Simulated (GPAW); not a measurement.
## BN (P6_3/mmc): changed settings of a GW run in GPAW

Aim: change inputs of a GW run on BN (P6_3/mmc) and see what moves.

Program: GPAW 26.7.0. Level of theory: PBE and many-body steps on it, plane waves. Results are calculated unless marked as measured.

The database entry behind the starting cell differs from later determinations by our own check (about 0.3 % short, minor phase), so it need not match the best structure at ambient conditions.

## (1) Starting point

Symmetry: P6_3/mmc, No. 194, hexagonal system. The conventional cell has a = 2.498 Å, b = 2.498 Å, c = 6.636 Å, α = 90.00°, β = 90.00°, γ = 120.00°. Nearest to B lie 3 N at 1.44 Å. Nearest to N lie 3 B at 1.44 Å. Farther neighbours and most contacts between anions are not listed.

Structure file:

```cif
data_structure
_symmetry_space_group_name_H-M 'P 1'
_symmetry_Int_Tables_number 1
_cell_length_a 2.4982
_cell_length_b 2.4982
_cell_length_c 6.6357
_cell_angle_alpha 90.000
_cell_angle_beta 90.000
_cell_angle_gamma 120.000
_cell_volume 35.87
loop_
_atom_site_label
_atom_site_type_symbol
_atom_site_fract_x
_atom_site_fract_y
_atom_site_fract_z
_atom_site_occupancy
B1 B 0.33333 0.66667 0.25000 1
B2 B 0.66667 0.33333 0.75000 1
N3 N 0.33333 0.66667 0.75000 1
N4 N 0.66667 0.33333 0.25000 1
```

The cell and positions come from the Crystallography Open Database and are kept as given unless a step says otherwise.

## (2) Base

This step: GPAW 26.7.0; G0W0 on PBE, plane waves, PAW.

G0W0 replaces the xc potential by the self-energy, built once from these orbitals. Only a window of levels is corrected, while the sums run over the empty bands that the input names.

run.py

```python
import json
import numpy as np
from gpaw.mpi import world
from gpaw.response.g0w0 import G0W0

gw = G0W0('full.gpw',
    filename='gw',
    kpts=[0, 16, 21],
    bands=(6, 10),
    ecut=90,
    nbands=69,
    integrate_gamma='WS',
    ppa=True)
gw.calculate()
res = {mode: {k: v for k, v in r.items() if k != 'sigma_eskwn'}
       for mode, r in gw.all_results.items()}

if world.rank == 0:
    with open('result.json', 'w') as f:
        json.dump(res, f, default=lambda x: x.tolist())
```

Launch:

```
$ mpirun -n 8 gpaw python run.py
```

Numbers of over 12 decimals in the logs are rounded to 6 here.

The log of the run:

```text
Using integrator: PointIntegrator
FrequencyGridDescriptor(from 0.000+0.000j to 0.000+27.211j eV, 2 points)
Nonperiodic BCs:  [False False False]
Using integrator: PointIntegrator
FrequencyGridDescriptor(from 0.000+0.000j to 0.000+27.211j eV, 2 points)
Nonperiodic BCs:  [False False False]
  ___  _ _ _
 |   || | | |
 | | || | | |
 |__ ||_____|
 |___|

BZ k-points: Symmetries present (total): 12

  [... matrices ...]
144 k-points: 6 x 6 x 4 Monkhorst-Pack grid + [1/12,1/12,1/8]
24 k-points in the irreducible part of the Brillouin zone
       k-points in crystal coordinates                weights
   0:     0.00000000    0.00000000    0.00000000          1/144
   1:     0.00000000    0.00000000    0.25000000          2/144
   2:     0.00000000    0.00000000    0.50000000          1/144
   3:     0.16666667    0.00000000   -0.25000000          6/144
   4:     0.16666667    0.00000000    0.00000000          6/144
   5:     0.16666667    0.00000000    0.25000000          6/144
   6:     0.16666667    0.00000000    0.50000000          6/144
   7:     0.33333333   -0.16666667    0.00000000          6/144
   8:     0.33333333   -0.16666667    0.25000000         12/144
   9:     0.33333333   -0.16666667    0.50000000          6/144
          ...
  23:     0.50000000    0.50000000    0.50000000          3/144

Distributing spins, k-points and bands (1 x 3 x 4) over 8 processes
Number of blocks: 1

Quasi particle states:
k-points (IBZ indices): [0, 16, 21]
Band range: (6, 10)
  [... matrices ...]
Computational parameters:
Plane wave cut-off: 90 eV
Number of bands: 69
Coulomb cutoff: None
Broadening: 0.1 eV

fxc modes: GW
Kernel: RPA
Using Godby-Needs plasmon-pole approximation:
  Fitting energy: i*E0, E0 = 1.000 Hartree
Summing all q:

Calculating screened Coulomb potential
No Coulomb truncation
FrequencyGridDescriptor(from 0.000+0.000j to 0.000+27.211j eV, 2 points)
Removing empty qpoint cache files...

Calculating chi0 body with:
    Ground state adapter containing:
    Number of spins: 1
    Number of kpoints: 144
    Number of irreducible kpoints: 24
    Number of completely occupied states: 8
    Number of partially occupied states: 8
    Occupied states memory: 1.0986328125 M / cpu

    Linear response parametrization:
    q_c: [1.3877787807814457e-17, 1.3877787807814457e-17, 0.0]
    Number of frequency points: 2
    Planewave cutoff: 90.0
    Number of bands: 69
    Number of planewaves: 65
    Broadening (eta): 1e-06
    comm.size: 8
    kncomm.size: 8
    blockcomm.size: 1

    Memory estimate of potentially large arrays:
        chi0_wGG: 0.128937 M / cpu
Integrating chi0 body.

Symmetries of q_c:
    Direct symmetries (Uq -> q): 12
    Indirect symmetries (TUq -> q): 0
In total 12 allowed symmetries.

  [... matrices ...]
24 groups of equivalent kpoints. 83.333333% reduction.

Integral kind: response function
Integrating chi0 head and wings.

Symmetries of q_c:
    Direct symmetries (Uq -> q): 12
    Indirect symmetries (TUq -> q): 0
In total 12 allowed symmetries.

  [... matrices ...]
24 groups of equivalent kpoints. 83.333333% reduction.

Integral kind: response function wings

Calculating chi0 body with:
    Ground state adapter containing:
    Number of spins: 1
    Number of kpoints: 144
    Number of irreducible kpoints: 24
    Number of completely occupied states: 8
    Number of partially occupied states: 8
[... the further q-points ...]

Results:
f:      Occupation numbers
eps:     KS-eigenvalues [eV]
vxc:     KS vxc [eV]
exx:     Exact exchange [eV]
sigma:   Self-energies [eV]
dsigma:  Self-energy derivatives
Z:       Renormalization factors
qp:      QP-energies [eV]

k-point 0 (0): (0.000, 0.000, 0.000)                GW
band       f     eps     vxc     exx   sigma  dsigma       Z      qp
                                                                   GW
   6   1.000   2.803 -19.229 -23.640   3.575  -0.226   0.815   2.121
   7   1.000   2.803 -19.229 -23.640   3.575  -0.226   0.815   2.121
   8   0.000   9.341  -9.160  -4.971  -3.789  -0.169   0.855   9.683
   9   0.000  14.441 -14.371  -7.785  -4.703  -0.220   0.820  15.984

k-point 1 (16): (0.333, 0.333, 0.500)                GW
band       f     eps     vxc     exx   sigma  dsigma       Z      qp
                                                                   GW
   6   1.000   4.082 -17.193 -20.569   2.661  -0.233   0.811   3.502
   7   1.000   4.082 -17.193 -20.569   2.661  -0.233   0.811   3.502
[...]
k-point 2 (21): (0.500, 0.500, 0.000)                GW
band       f     eps     vxc     exx   sigma  dsigma       Z      qp
                                                                   GW
[...]
7   1.000   3.645 -16.958 -20.567   2.806  -0.236   0.809   2.996
   8   0.000   8.363 -10.798  -5.817  -3.944  -0.189   0.841   9.236
   9   0.000   9.741 -13.171  -7.602  -4.045  -0.208   0.828  11.003
```

Elapsed: 21 s, on 8 MPI ranks of Intel Xeon 6975P-C (Granite Rapids), shared host; peak memory 2 GiB.

Numbers from this step:

- G0W0 gap on the points computed: 5.734 eV
- least direct G0W0 gap on the computed points: 6.240 eV
- Z at the valence top: 0.8110
- Z at the conduction bottom: 0.8413
- starting gap on the mesh: 4.281 eV
- k of the valence top: 0.3333, 0.3333, 0.5
- k of the conduction bottom: 0.5, 0.5, 0

The gap on the mesh goes from 4.28 eV to 5.73 eV, a correction of +1.45 eV.

## (3) Fit frequency of the plasmon pole

Edit run.py of step 2 so:

```diff
@@ -9,6 +9,7 @@
     bands=(6, 10),
-    ecut=90,
-    nbands=69,
+    ecut=120,
+    nbands=107,
     integrate_gamma='WS',
-    ppa=True)
+    ppa=True,
+    E0=50.0)
 gw.calculate()
```

Launch:

```
$ mpirun -n 8 gpaw python run.py
```

The log of the run:

```text
Using integrator: PointIntegrator
FrequencyGridDescriptor(from 0.000+0.000j to 0.000+50.000j eV, 2 points)
Nonperiodic BCs:  [False False False]
Using integrator: PointIntegrator
FrequencyGridDescriptor(from 0.000+0.000j to 0.000+50.000j eV, 2 points)
Nonperiodic BCs:  [False False False]
  ___  _ _ _
 |   || | | |
 | | || | | |
 |__ ||_____|
 |___|

BZ k-points: Symmetries present (total): 12

  [... matrices ...]
144 k-points: 6 x 6 x 4 Monkhorst-Pack grid + [1/12,1/12,1/8]
24 k-points in the irreducible part of the Brillouin zone
       k-points in crystal coordinates                weights
   0:     0.00000000    0.00000000    0.00000000          1/144
   1:     0.00000000    0.00000000    0.25000000          2/144
   2:     0.00000000    0.00000000    0.50000000          1/144
[...]
9:     0.33333333   -0.16666667    0.50000000          6/144
          ...
  23:     0.50000000    0.50000000    0.50000000          3/144

Distributing spins, k-points and bands (1 x 3 x 4) over 8 processes
Number of blocks: 1

Quasi particle states:
k-points (IBZ indices): [0, 16, 21]
Band range: (6, 10)
  [... matrices ...]
Computational parameters:
Plane wave cut-off: 120 eV
Number of bands: 107
Coulomb cutoff: None
Broadening: 0.1 eV

fxc modes: GW
Kernel: RPA
Using Godby-Needs plasmon-pole approximation:
  Fitting energy: i*E0, E0 = 1.837 Hartree
Summing all q:

Calculating screened Coulomb potential
No Coulomb truncation
FrequencyGridDescriptor(from 0.000+0.000j to 0.000+50.000j eV, 2 points)
Removing empty qpoint cache files...

Calculating chi0 body with:
    Ground state adapter containing:
    Number of spins: 1
    Number of kpoints: 144
    Number of irreducible kpoints: 24
    Number of completely occupied states: 8
[...]
comm.size: 8
    kncomm.size: 8
    blockcomm.size: 1

    Memory estimate of potentially large arrays:
        chi0_wGG: 0.349396 M / cpu
Integrating chi0 body.

Symmetries of q_c:
    Direct symmetries (Uq -> q): 12
    Indirect symmetries (TUq -> q): 0
In total 12 allowed symmetries.

  [... matrices ...]
24 groups of equivalent kpoints. 83.333333% reduction.

Integral kind: response function
Integrating chi0 head and wings.

Symmetries of q_c:
    Direct symmetries (Uq -> q): 12
    Indirect symmetries (TUq -> q): 0
In total 12 allowed symmetries.

  [... matrices ...]
24 groups of equivalent kpoints. 83.333333% reduction.

Integral kind: response function wings

Calculating chi0 body with:
    Ground state adapter containing:
    Number of spins: 1
    Number of kpoints: 144
    Number of irreducible kpoints: 24
    Number of completely occupied states: 8
    Number of partially occupied states: 8
[... the further q-points ...]

Results:
f:      Occupation numbers
eps:     KS-eigenvalues [eV]
vxc:     KS vxc [eV]
exx:     Exact exchange [eV]
sigma:   Self-energies [eV]
dsigma:  Self-energy derivatives
Z:       Renormalization factors
qp:      QP-energies [eV]

k-point 0 (0): (0.000, 0.000, 0.000)                GW
band       f     eps     vxc     exx   sigma  dsigma       Z      qp
                                                                   GW
   6   1.000   2.803 -19.229 -23.640   3.205  -0.215   0.823   1.810
   7   1.000   2.803 -19.229 -23.640   3.205  -0.215   0.823   1.810
   8   0.000   9.341  -9.160  -4.971  -3.912  -0.158   0.864   9.580
[...]
k-point 1 (16): (0.333, 0.333, 0.500)                GW
band       f     eps     vxc     exx   sigma  dsigma       Z      qp
                                                                   GW
[...]
k-point 2 (21): (0.500, 0.500, 0.000)                GW
band       f     eps     vxc     exx   sigma  dsigma       Z      qp
                                                                   GW
[...]
8   0.000   8.363 -10.798  -5.817  -4.166  -0.177   0.849   9.056
   9   0.000   9.741 -13.171  -7.602  -4.312  -0.195   0.837  10.793
```

Run time: 44 s. Hardware: 8 MPI ranks; peak memory 2.1 GiB.

Numbers from this step:

* G0W0 gap on the points computed: 5.807 eV
* least direct G0W0 gap on the computed points: 6.309 eV
* Z at the valence top: 0.8184
* Z at the conduction bottom: 0.8493
* starting gap on the mesh: 4.281 eV
* k of the valence top: 0.3333, 0.3333, 0.5
* k of the conduction bottom: 0.5, 0.5, 0

Against G0W0 in GPAW (6×6×4 mesh, 69 bands, screening to 90 eV, Godby-Needs plasmon pole), the gap moves by +0.073 eV.

## (4) Point off the mesh

Edit run.py of step 3 so:

```diff
@@ -7,3 +7,3 @@
     filename='gw',
-    kpts=[0, 16, 21],
+    kpts=[[0.137, 0.291, 0]],
     bands=(6, 10),
@@ -12,4 +12,3 @@
     integrate_gamma='WS',
-    ppa=True,
-    E0=50.0)
+    ppa=True)
 gw.calculate()
```

Launch:

```
$ mpirun -n 8 gpaw python run.py
```

The log of the run:

```text

--- the script ended with ---
ValueError: Could not find k-point: [0.137, 0.291, 0]
```

The job ended after 12 s (8 MPI ranks; peak memory 1.2 GiB).

The run stopped with an error after 12 s.

The program's words: ValueError: Could not find k-point: [0.137, 0.291, 0]

The fault put into this input: point off the mesh.

## (5) Side by side

Times are wall times on 8 MPI ranks of Intel Xeon 6975P-C (Granite Rapids), shared host, good to a factor of about two.

| run | mesh | bands | screening cutoff (eV) | DFT gap (eV) | gap on the mesh (eV) | direct (eV) | time |
| --- | --- | --- | --- | --- | --- | --- | --- |
| base | 6×6×4 | 69 | 90 | 4.281 | 5.734 | 6.240 | 21 s |
| fit frequency of the plasmon pole | 6×6×4 | 107 | 120 | 4.281 | 5.807 | 6.309 | 44 s |

## (6) Summary of results

- base: 5.734 eV
- fit frequency of the plasmon pole: 5.807 eV
- known limits: not at the basis limit; coarse k mesh

Fit frequency of the plasmon pole: +0.073 eV against base (keys changed: ecut_chi, nbands and E0; the shift is their joint effect). Bands and cutoff are finite, so the gap is not at the basis limit. The miss can reach some tenths of an eV and take either sign; the mesh is an error of its own. These stock PAW sets were not made for GW. In the G0W0 runs levels were corrected at 3 k points alone, so a gap called «on the mesh» is the least over those, and an edge elsewhere would be missed. The 6×6×4 mesh is coarse for this cell, which bears on the long-range parts of exchange and screening.

[Paths, hosts, dates, memory and timing lines, banners, echoed tables and standing remarks are left out of the program output.]

[Logs are printed without paths, hosts, clocks, repeated set-up lines and the standing remarks that a program may print on its own settings, such as how far it seeks lower states.]

[Runs of the session that timed out or met a known fault of the program may be left out.]

[Hosts, paths, dates, database ids (printed as entryN), source tags and the programs' standing remarks are cut or masked in the printed files.]
